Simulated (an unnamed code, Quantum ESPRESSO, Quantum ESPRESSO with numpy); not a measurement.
# KF (Carobbiite): band edges in two programs, part 2 of 4

Wanted: the same band-edge quantities of KF (Carobbiite) from two programs at one cell.

Quantum ESPRESSO 7.5 and the unnamed code; DFT PBE, scalar-relativistic, plane waves, PseudoDojo stringent norm-conserving pseudopotentials (the session's first sound run).

So far, gap on the ground-state mesh (eV): step 2 (ground state, Quantum ESPRESSO) 5.99.

### 4. Effective masses, Quantum ESPRESSO

Central differences along 13 directions give the curvature at each extremum. Two step lengths are used, which the caption names.

Contents of bands.in:

```
&control
  verbosity = 'high'
   calculation = 'bands'
   prefix = 'x'
   outdir = './tmp'
   pseudo_dir = './pseudo'
/
&system
  nbnd = 16
   ibrav = 0
   nat = 2
   ntyp = 2
   ecutwfc = 84.0
   occupations = 'fixed'
/
&electrons
  diago_full_acc = .true.
  diago_thr_init = 1.0d-9
   conv_thr = 1.0d-12
   mixing_beta = 0.7
   electron_maxstep = 100
/
ATOMIC_SPECIES
 K      39.0983  K.upf
 F      18.9984  F.upf
CELL_PARAMETERS angstrom
     0.000000000    2.707274737    2.707274737
     2.707274737    0.000000000    2.707274737
     2.707274737    2.707274737    0.000000000
ATOMIC_POSITIONS crystal
 K      0.000000000   0.000000000   0.000000000
 F      0.500000000   0.500000000   0.500000000
K_POINTS crystal
 159
   0.000000000  0.000000000  0.000000000 1
   0.000000000  0.003447009  0.003447009 1
   0.003447009  0.000000000  0.003447009 1
   0.003447009  0.003447009  0.000000000 1
   0.002437404  0.002437404  0.004874807 1
  -0.002437404  0.002437404  0.000000000 1
   0.002437404  0.004874807  0.002437404 1
  -0.002437404  0.000000000  0.002437404 1
      [... 151 more points cut here ...]
```

Launch:

```console
> OMP_NUM_THREADS=1 mpirun -n 4 pw.x -nk 4 -in bands.in > bands.out
```

What it wrote:

```text
[banner, memory and clock lines left out]
Program PWSCF v.7.5

     Atomic positions and unit cell read from directory:
     ./tmp/x.save/

     Message from routine setup:
     using ibrav=0 with symmetry is DISCOURAGED, use correct ibrav instead

     G-vector sticks info

     bravais-lattice index     =            0
     lattice parameter (alat)  =       7.2351  a.u.
     unit-cell volume          =     267.8080 (a.u.)^3
     number of atoms/cell      =            2
     number of atomic types    =            2
     number of electrons       =        16.00
     number of Kohn-Sham states=           16
     kinetic-energy cutoff     =      84.0000  Ry
     charge density cutoff     =     336.0000  Ry
     Exchange-correlation= PBE
                           (   1   4   3   4   0   0   0)

     celldm(1)=   7.235128  celldm(2)=   0.000000  celldm(3)=   0.000000
     celldm(4)=   0.000000  celldm(5)=   0.000000  celldm(6)=   0.000000

     crystal axes: (cart. coord. in units of alat)
               a(1) = (   0.000000   0.707107   0.707107 )
               a(2) = (   0.707107   0.000000   0.707107 )
               a(3) = (   0.707107   0.707107   0.000000 )

     reciprocal axes: (cart. coord. in units 2 pi/alat)
               b(1) = ( -0.707107  0.707107  0.707107 )
               b(2) = (  0.707107 -0.707107  0.707107 )
               b(3) = (  0.707107  0.707107 -0.707107 )

     PseudoPot. # 1 for K  read from file:
     ./pseudo/K.upf
     Pseudo is Norm-conserving + core correction, Zval =  9.0
     Using radial grid of 2222 points,  6 beta functions with:
                l(1) =   0
                l(2) =   0
                l(3) =   1
                l(4) =   1
                l(5) =   2
                l(6) =   2

     PseudoPot. # 2 for F  read from file:
     ./pseudo/F.upf
     Pseudo is Norm-conserving + core correction, Zval =  7.0
     Using radial grid of  832 points,  5 beta functions with:
                l(1) =   0
                l(2) =   0
                l(3) =   1
                l(4) =   1
                l(5) =   2

     atomic species   valence    mass     pseudopotential
     K                 9.00    39.09830     K ( 1.00)
     F                 7.00    18.99840     F ( 1.00)

     48 Sym. Ops., with inversion, found

   Cartesian axes

     site n.     atom                  positions (alat units)
         1        K      tau(   1) = (   0.0000000   0.0000000   0.0000000  )
         2        F      tau(   2) = (   0.7071068   0.7071068   0.7071068  )

   Crystallographic axes

     site n.     atom                  positions (cryst. coord.)
         1        K      tau(   1) = (  0.0000000  0.0000000  0.0000000  )
         2        F      tau(   2) = (  0.5000000  0.5000000  0.5000000  )

     number of k points=   159
                       cart. coord. in units 2pi/alat
        k(    1) = (   0.0000000   0.0000000   0.0000000), wk =   0.0125786
        k(    2) = (   0.0048748   0.0000000  -0.0000000), wk =   0.0125786
        k(    3) = (   0.0000000   0.0048748  -0.0000000), wk =   0.0125786
        k(    4) = (  -0.0000000   0.0000000   0.0048748), wk =   0.0125786
        k(    5) = (   0.0034470   0.0034470   0.0000000), wk =   0.0125786
        k(    6) = (   0.0034470  -0.0034470  -0.0000000), wk =   0.0125786
        [...]

                       cryst. coord.
        k(    1) = (   0.0000000   0.0000000   0.0000000), wk =   0.0125786
        k(    2) = (   0.0000000   0.0034470   0.0034470), wk =   0.0125786
        k(    3) = (   0.0034470   0.0000000   0.0034470), wk =   0.0125786
        k(    4) = (   0.0034470   0.0034470   0.0000000), wk =   0.0125786
        k(    5) = (   0.0024374   0.0024374   0.0048748), wk =   0.0125786
        k(    6) = (  -0.0024374   0.0024374  -0.0000000), wk =   0.0125786
        [...]

     Dense  grid:    27941 G-vectors     FFT dimensions: (  45,  45,  45)

     The potential is recalculated from file :
     ./tmp/x.save/charge-density

     Starting wfcs are    9 randomized atomic wfcs +    7 random wfcs

     Band Structure Calculation
     Davidson diagonalization with overlap

     Computing kpt #:     1  of    40 on this pool

     Computing kpt #:     2  of    40 on this pool

     Computing kpt #:     3  of    40 on this pool

     Computing kpt #:     4  of    40 on this pool

     Computing kpt #:     5  of    40 on this pool

     Computing kpt #:     6  of    40 on this pool
     c_bands:  1 eigenvalues not converged

     Computing kpt #:     7  of    40 on this pool

     Computing kpt #:     8  of    40 on this pool

     Computing kpt #:     9  of    40 on this pool

     Computing kpt #:    10  of    40 on this pool
     c_bands:  1 eigenvalues not converged

     Computing kpt #:    11  of    40 on this pool

     Computing kpt #:    12  of    40 on this pool

     Computing kpt #:    13  of    40 on this pool

     Computing kpt #:    14  of    40 on this pool

     Computing kpt #:    15  of    40 on this pool

     Computing kpt #:    16  of    40 on this pool

[...]
c_bands:  1 eigenvalues not converged

[...]
c_bands:  1 eigenvalues not converged

[...]
c_bands:  1 eigenvalues not converged

[...]
Computing kpt #:    33  of    40 on this pool

     Computing kpt #:    34  of    40 on this pool

     Computing kpt #:    35  of    40 on this pool

     Computing kpt #:    36  of    40 on this pool

     Computing kpt #:    37  of    40 on this pool

     Computing kpt #:    38  of    40 on this pool

     Computing kpt #:    39  of    40 on this pool

     Computing kpt #:    40  of    40 on this pool

     ethr =  1.00E-09,  avg # of iterations = 62.3

     End of band structure calculation

          k = 0.0000 0.0000 0.0000 (  3479 PWs)   bands (ev):

   -24.9606 -17.3097  -8.2374  -8.2374  -8.2374   1.2685   1.2685   1.2685
     7.2625  11.8475  11.8475  11.8475  13.4248  13.4248  17.9082  24.9609

          k = 0.0049 0.0000-0.0000 (  3479 PWs)   bands (ev):

   -24.9606 -17.3097  -8.2374  -8.2374  -8.2374   1.2683   1.2685   1.2685
     7.2630  11.8470  11.8478  11.8478  13.4249  13.4250  17.9089  24.9536

          k = 0.0000 0.0049-0.0000 (  3479 PWs)   bands (ev):

   -24.9606 -17.3097  -8.2374  -8.2374  -8.2374   1.2683   1.2685   1.2685
     7.2630  11.8470  11.8478  11.8478  13.4249  13.4250  17.9089  24.9536

          k =-0.0000 0.0000 0.0049 (  3479 PWs)   bands (ev):

   -24.9606 -17.3097  -8.2374  -8.2374  -8.2374   1.2683   1.2685   1.2685
     7.2630  11.8470  11.8478  11.8478  13.4249  13.4250  17.9089  24.9536

     [... levels at further points cut ...]
          k =-0.6790-0.0281-0.0281 (  3472 PWs)   bands (ev):

   -24.8650 -17.3196  -8.7211  -8.4229  -8.4205   1.0392   1.1972   1.2016
     9.4899  11.3673  12.7436  14.5712  15.0824  15.1490  16.6083  18.3079

     XML data file, pseudopotentials, collected wavefunctions
```

Numbers from this step:

| Property | Result |
| --- | --- |
| gap | 5.994 eV |
| least direct gap at the extrema | 5.994 eV |

Principal masses from central differences at 0.008 and 0.03 1/Å; none where several bands meet, where no mass tensor could be fitted or where the gap at the point is too small for a parabola; 0.04 and 0.08 1/Å away from Γ, extrapolated to zero step, since the plane-wave count jumps with k. Band extrema:

| band | point | k1 | k2 | k3 | valleys in the zone | degeneracy | E - E_VBM (eV) | direct gap there (eV) | m1 (m_e) | m2 (m_e) | m3 (m_e) | DOS mass of one valley (m_e) | conductivity mass (m_e) | non-parabolicity (1/eV) |
| --- | --- | --- | --- | --- | --- | --- | --- | --- | --- | --- | --- | --- | --- | --- |
| conduction | Γ | 0 | 0 | 0 | 1 | 1 | 5.994 | 5.994 | 0.552 | 0.552 | 0.552 | 0.552 | 0.552 | - |
| valence | Γ | 0 | 0 | 0 | 1 | 3 | 0 | 5.994 | - | - | - | - | - | - |
| valence | X | 0 | -0.5 | -0.5 | 3 | 2 | -0.0631 | 8.257 | - | - | - | - | - | - |

Cartesian directions of the cell. Directional masses, by row:

| band | point | branch from the edge | offset from the edge (eV) | m along 100 (m_e) | m along 010 (m_e) | m along 001 (m_e) | m along 110 (m_e) | m along 101 (m_e) | m along 011 (m_e) | m along 111 (m_e) |
| --- | --- | --- | --- | --- | --- | --- | --- | --- | --- | --- |
| conduction | Γ | 1 | 0 | 0.552 | 0.552 | 0.552 | 0.552 | 0.552 | 0.552 | 0.552 |
| valence | Γ | 1 | 0 | 15.2 | 15.2 | 15.2 | 15.2 | 15.2 | 15.2 | 4.78 |
| valence | Γ | 2 | 0 | 15.2 | 15.2 | 15.2 | 3.56 | 3.56 | 3.56 | 4.78 |
| valence | Γ | 3 | 0 | 1.13 | 1.13 | 1.13 | 1.49 | 1.49 | 1.49 | 1.67 |
| valence | X | 1 | 0 | - | 7.32 | 7.32 | 14.5 | 14.5 | 4.23 | 6.33 |
| valence | X | 2 | 0 | - | 1.64 | 1.64 | 3.26 | 3.26 | 1.95 | 2.93 |

The refined gap is 5.994 eV, within a few meV of the value on the ground-state mesh. The valence top is threefold here, which spin–orbit coupling would split.

### 5. Transport from the interpolated bands, Quantum ESPRESSO

Boltzmann transport with one relaxation time: doping only moves the chemical potential, and τ drops out of the Seebeck and Hall coefficients.

This step: DFT PBE, scalar-relativistic, plane waves, PseudoDojo stringent norm-conserving pseudopotentials (Quantum ESPRESSO with numpy post-processing).

This step gave:

```yaml
hole_density_of_states_mass_at_300_k: 19.7 m_e, all valleys
electron_density_of_states_mass_at_300_k: 0.556 m_e, all valleys; rough where light
gap_used: 5.994 eV
```

Mean of the diagonal. Seebeck coefficient against n-type doping:

| n-type doping (cm^-3) | 300 K (μV/K) | 600 K (μV/K) | 900 K (μV/K) |
| --- | --- | --- | --- |
| 1.0e17 | -615 | -706 | -759 |
| 1.0e18 | -418 | -508 | -561 |
| 3.0e18 | -324 | -414 | -466 |
| 1.0e19 | -226 | -312 | -364 |
| 3.0e19 | -144 | -222 | -272 |
| 1.0e20 | -75.2 | -134 | -178 |
| 3.0e20 | -37.8 | -73.7 | -105 |
| 1.0e21 | -17.5 | -35 | -52.2 |

Mean of the diagonal. Table of Seebeck coefficient by p-type doping:

| p-type doping (cm^-3) | 300 K (μV/K) | 600 K (μV/K) | 900 K (μV/K) |
| --- | --- | --- | --- |
| 1.0e17 | 1091 | 1162 | 1188 |
| 1.0e18 | 893 | 963 | 989 |
| 3.0e18 | 798 | 868 | 894 |
| 1.0e19 | 694 | 765 | 791 |
| 3.0e19 | 600 | 670 | 696 |
| 1.0e20 | 496 | 566 | 592 |
| 3.0e20 | 403 | 472 | 498 |
| 1.0e21 | 302 | 368 | 394 |

Settings: bands on 22×22×22 points, 2036 star functions (5 a point), sums on 120×120×120; no shift of the gap.

### 6. Deformation potentials, Quantum ESPRESSO

Levels of different cells share no zero. Differences between bands need none; single edges are taken against the potential at the nuclei and a deep semicore band.

Numbers from this step:

```yaml
bulk_modulus: 29.3 GPa
conduction_volume_potential: -1.767 eV, from the deepest semicore band
valence_volume_potential: 3.283 eV, from the deepest semicore band
c11: 59.4 GPa
c12: 14.2 GPa
c44: 13.7 GPa
shear_deformation_potential_b: -0.41 eV (Bir-Pikus, valence band at Γ)
shear_deformation_potential_d: -0.578 eV (Bir-Pikus, valence band at Γ)
effective_acoustic_potentials: 1.77, 3.43 eV, electrons and holes, as the scattering model takes them: the volume part, with a shear part where a uniaxial potential or b and d were obtained; below cubic symmetry the r.m.s. over the strain directions that were run, each counted once
volume_deformation_potential_of_the_gap: -5.05 eV, dE_gap/dlnV
pressure_coefficient_of_the_gap: 172.5 meV/GPa
```

Central differences at +-0.01; hydro per unit volume strain; trig: xy = yz = xz; mean over a degenerate set; potential at the nuclei: smooth potential under a Gaussian of 0.2 Å, mean over atoms; neither reference gives absolute potentials. Deformation, by row:

| strain | band | point | kx (Å⁻¹) | ky (Å⁻¹) | kz (Å⁻¹) | dE/d(strain), from the electrostatic potential at the nuclei (eV) | the same from the deepest semicore band (eV) | lowest branch less the mean (eV) | highest branch less the mean (eV) |
| --- | --- | --- | --- | --- | --- | --- | --- | --- | --- |
| hydro | conduction | Γ | 0 | 0 | 0 | -3.15 | -1.767 | - | - |
| hydro | valence | Γ | 0 | 0 | 0 | 1.9 | 3.283 | 0 | 0 |
| zz | conduction | Γ | 0 | 0 | 0 | -3.145 | -1.762 | - | - |
| zz | valence | Γ | 0 | 0 | 0 | 1.902 | 3.285 | -0.819 | 0.41 |
| trig | conduction | Γ | 0 | 0 | 0 | -0.006 | -0.003 | - | - |
| trig | valence | Γ | 0 | 0 | 0 | 0.008 | 0.011 | -2.003 | 1.002 |

One per cent more volume, by uniform scaling, moves the gap of 5.99 eV by -50 meV.

[end of part 2 of 4]

[Launcher and loader lines and one remark on files are left out of these logs.]

[Logs are printed without paths, hosts, clocks, repeated set-up lines and the standing remarks that a program may print on its own settings, such as how far it seeks lower states.]

[Hosts, paths, dates, database ids (printed as entryN), source tags and the programs' standing remarks are cut or masked in the printed files.]
